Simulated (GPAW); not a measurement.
# GaAs: what the settings do to the optical spectrum, part 2 of 2

Settings are changed, step by step, from a base run on GaAs.

GPAW 26.7.0; DFT, PBE, plane-wave PAW (GPAW data sets), scalar-relativistic, RPA, optical limit.

So far, electronic dielectric constant ε∞, mean over x, y and z (by symmetry where fewer were run): step 4 (dielectric function, RPA) 16.2.

### 8. Scissors of 1.6 eV

The gap is opened by hand; the transitions move up and the static response falls.

File df.py:

```python
from gpaw.response.df import DielectricFunction

df = DielectricFunction('full.gpw', frequencies={'type': 'nonlinear', 'domega0': 0.03, 'omega2': 8},
                        ecut=50,
                        eta=0.15,
                        nbands=27,
                        eshift=1.6,
                        txt='df.txt')
for direction in ['x']:
    df.get_dielectric_function(xc='RPA', direction=direction, filename=f'df_{direction}.csv')
```

The run is started by

```bash
> OMP_NUM_THREADS=1 python df.py
```

Numbers of over 12 decimals in the logs are rounded to 6 here.

Output:

```text
Using integrator: PointIntegrator
NonLinearFrequencyDescriptor(from 0.000 to 46.201 eV, 455 points)
Nonperiodic BCs:  [False False False]
Using integrator: PointIntegrator
NonLinearFrequencyDescriptor(from 0.000 to 46.201 eV, 455 points)
Nonperiodic BCs:  [False False False]

Calculating chi0 body with:
    Ground state adapter containing:
    Number of spins: 1
    Number of kpoints: 1331
    Number of irreducible kpoints: 56
    Number of completely occupied states: 4
    Number of partially occupied states: 4

    Linear response parametrization:
    q_c: [0.0, 0.0, 0.0]
[...]
Calculating chi0 optical extensions with:
    Ground state adapter containing:
    Number of spins: 1
    Number of kpoints: 1331
    Number of irreducible kpoints: 56
    Number of completely occupied states: 4
    Number of partially occupied states: 4

    Linear response parametrization:
    Number of frequency points: 455
    Planewave cutoff: 50.0
    Number of bands: 27
    Number of planewaves: 27
    Broadening (eta): 0.15
Integrating chi0 head and wings.

Symmetries of q_c:
    Direct symmetries (Uq -> q): 24
    Indirect symmetries (TUq -> q): 24
In total 48 allowed symmetries.

56 groups of equivalent kpoints. 95.792637% reduction.

Integral kind: spectral function wings
```

It took 4.1 s on 1 thread of Intel Xeon Platinum 8488C (Sapphire Rapids), shared host; peak memory 0.22 GiB.

Numbers from this step:

```
electronic dielectric constant ε∞, mean over x, y and z (by symmetry where fewer were run) : 9.941
main peak of Im epsilon, first axis                                                        : 5.766 eV
```

The Im ε has structure finer than the step of the table below, so its rows give means over 0.25 eV, whole bins alone (the curve runs from 0 to 14.0 eV). Peaks (eV: height): base run 0.587: 7.84, 2.169: 16.3, 4.156: 24.3, 5.029: 16.9; scissors of 1.6 eV 2.169: 7.86, 3.764: 16.3, 5.765: 24.4, 6.602: 17.0.

The runs together. The Im ε by photon energy; means over each step:

```csv
photon energy (eV),base run,scissors of 1.6 eV
0.25,1.28,0.0408
0.50,5.64,0.0855
0.75,4.22,0.139
1.00,1.58,0.212
1.25,1.75,0.324
1.50,4.31,0.538
1.75,5.07,1.11
2.00,9.24,3.77
2.25,13.5,6.32
2.50,8.86,2.27
2.75,10.1,1.64
3.00,10.9,3.05
3.25,10.9,5.49
3.50,9.79,6.28
3.75,13.3,14.2
4.00,20.0,9.65
4.25,21.2,9.76
4.50,11.1,10.6
4.75,11.9,11.3
5.00,16.2,9.90
5.25,11.4,11.7
5.50,7.95,17.0
5.75,8.12,23.1
6.00,5.86,14.4
6.25,5.05,10.6
6.50,5.07,15.3
6.75,4.99,14.2
7.00,5.02,8.72
7.25,3.61,8.24
7.50,2.91,6.97
7.75,2.43,5.21
8.00,2.51,5.22
8.25,2.25,5.03
8.50,1.86,5.23
8.75,2.06,4.34
9.00,1.89,3.15
9.25,1.89,2.63
9.50,1.94,2.52
9.75,1.56,2.48
10.00,1.30,2.01
10.25,1.22,2.00
10.50,1.13,2.06
10.75,1.25,1.88
11.00,1.10,2.02
11.25,0.916,1.80
11.50,0.861,1.39
11.75,0.811,1.31
12.00,0.698,1.16
12.25,0.650,1.26
12.50,0.620,1.21
12.75,0.521,1.02
13.00,0.513,0.900
13.25,0.503,0.866
13.50,0.446,0.773
13.75,0.446,0.679
```

ε∞ goes from 16.2 to 9.94, at about the same cost with the bands' step included (this step alone took 4.1 s, against 4.1 s).

### 9. Scissors of 2 eV

Edit df.py of step 8 so:

```diff
@@ -6,3 +6,3 @@
                         nbands=27,
-                        eshift=1.6,
+                        eshift=2.0,
                         txt='df.txt')
```

The run is started by

```bash
> OMP_NUM_THREADS=1 python df.py
```

Output:

```text
Using integrator: PointIntegrator
NonLinearFrequencyDescriptor(from 0.000 to 46.201 eV, 455 points)
Nonperiodic BCs:  [False False False]
Using integrator: PointIntegrator
NonLinearFrequencyDescriptor(from 0.000 to 46.201 eV, 455 points)
Nonperiodic BCs:  [False False False]

Calculating chi0 body with:
    Ground state adapter containing:
    Number of spins: 1
    Number of kpoints: 1331
    Number of irreducible kpoints: 56
    Number of completely occupied states: 4
    Number of partially occupied states: 4

    Linear response parametrization:
    q_c: [0.0, 0.0, 0.0]
[...]
Calculating chi0 optical extensions with:
    Ground state adapter containing:
    Number of spins: 1
    Number of kpoints: 1331
    Number of irreducible kpoints: 56
    Number of completely occupied states: 4
    Number of partially occupied states: 4

    Linear response parametrization:
    Number of frequency points: 455
    Planewave cutoff: 50.0
    Number of bands: 27
    Number of planewaves: 27
    Broadening (eta): 0.15
Integrating chi0 head and wings.

Symmetries of q_c:
    Direct symmetries (Uq -> q): 24
    Indirect symmetries (TUq -> q): 24
In total 48 allowed symmetries.

56 groups of equivalent kpoints. 95.792637% reduction.

Integral kind: spectral function wings
```

It took 4 s on 1 thread; peak memory 0.22 GiB.

Numbers from this step:

```
electronic dielectric constant ε∞, mean over x, y and z (by symmetry where fewer were run) : 9.233
main peak of Im epsilon, first axis                                                        : 6.167 eV
```

The Im ε has structure finer than the step of the table below, so its rows give means over 0.5 eV, whole bins alone (the curve runs from 0 to 14.0 eV). Peaks (eV: height): base run 0.59: 7.84, 2.17: 16.3, 4.16: 24.3, 5.03: 16.9; scissors of 2 eV 2.59: 8.06, 4.16: 16.1, 6.18: 24.5, 6.99: 17.0.

The runs together. Table of Im ε by photon energy; means over each step:

```csv
photon energy (eV),base run,scissors of 2 eV
0.5,4.67,0.0595
1.0,1.87,0.137
1.5,4.00,0.279
2.0,9.69,0.779
2.5,9.75,4.95
3.0,10.8,2.06
3.5,10.5,4.12
4.0,19.5,9.80
4.5,12.8,9.88
5.0,14.6,10.9
5.5,8.49,10.7
6.0,6.15,19.6
6.5,5.04,13.0
7.0,4.77,14.8
7.5,2.88,8.63
8.0,2.45,6.28
8.5,1.96,5.14
9.0,1.93,4.88
9.5,1.88,2.96
10.0,1.32,2.52
10.5,1.17,2.02
11.0,1.10,1.99
11.5,0.858,1.94
12.0,0.709,1.37
12.5,0.608,1.21
13.0,0.513,1.14
13.5,0.456,0.892
```

ε∞ goes from 16.2 to 9.23, at about the same cost with the bands' step included (this step alone took 4 s, against 4.1 s).

### 10. Cost and result

Times include the step that made the bands; memory is that of the last step alone.

Times are for 1 thread of Intel Xeon Platinum 8488C (Sapphire Rapids), shared host. The runs compared:

```csv
no.,run,"electronic dielectric constant ε∞, mean over x, y and z (by symmetry where fewer were run)",time,memory (GiB)
1,"dielectric function, RPA",16.19,31 s,0.22
2,scissors of 0.4 eV,13.55,31 s,0.22
3,scissors of 0.8 eV,11.95,32 s,0.22
4,scissors of 1.2 eV,10.82,32 s,0.22
5,scissors of 1.6 eV,9.941,31 s,0.22
6,scissors of 2 eV,9.233,31 s,0.22
```

### 11. Summary of results

```json
{
  "electronic dielectric constant ε∞, mean over x, y and z (by symmetry where fewer were run) (RPA)": "16.2"
}
```

ε∞ moves most in “scissors of 2 eV” (-43 %), “scissors of 1.6 eV” (-39 %) and “scissors of 1.2 eV” (-33 %). On the mesh the gap is 0.59 eV and the least direct gap 0.59 eV. Across the runs of step 10 the electronic dielectric constant ε∞, mean over x, y and z (by symmetry where fewer were run) runs from 9.23 (scissors of 2 eV) to 16.2 (dielectric function, RPA). Excitons and phonon-assisted transitions are missing; PBE gaps are as a rule too small, which pulls the onset down and ε∞ up. In the base run the sum runs over mesh points 0.17 Å⁻¹ apart with no interpolation, so peaks are partly noise of the mesh; over so small a direct gap single mesh points weigh heavily, so ε∞, n and their changes from run to run can be far off.

[Machine, clock and banner lines and Python warnings are left out of the logs.]

[Logs are printed without paths, hosts, clocks, repeated set-up lines and the standing remarks that a program may print on its own settings, such as how far it seeks lower states.]

[Hosts, paths, dates, database ids (printed as entryN), source tags and the programs' standing remarks are cut or masked in the printed files.]
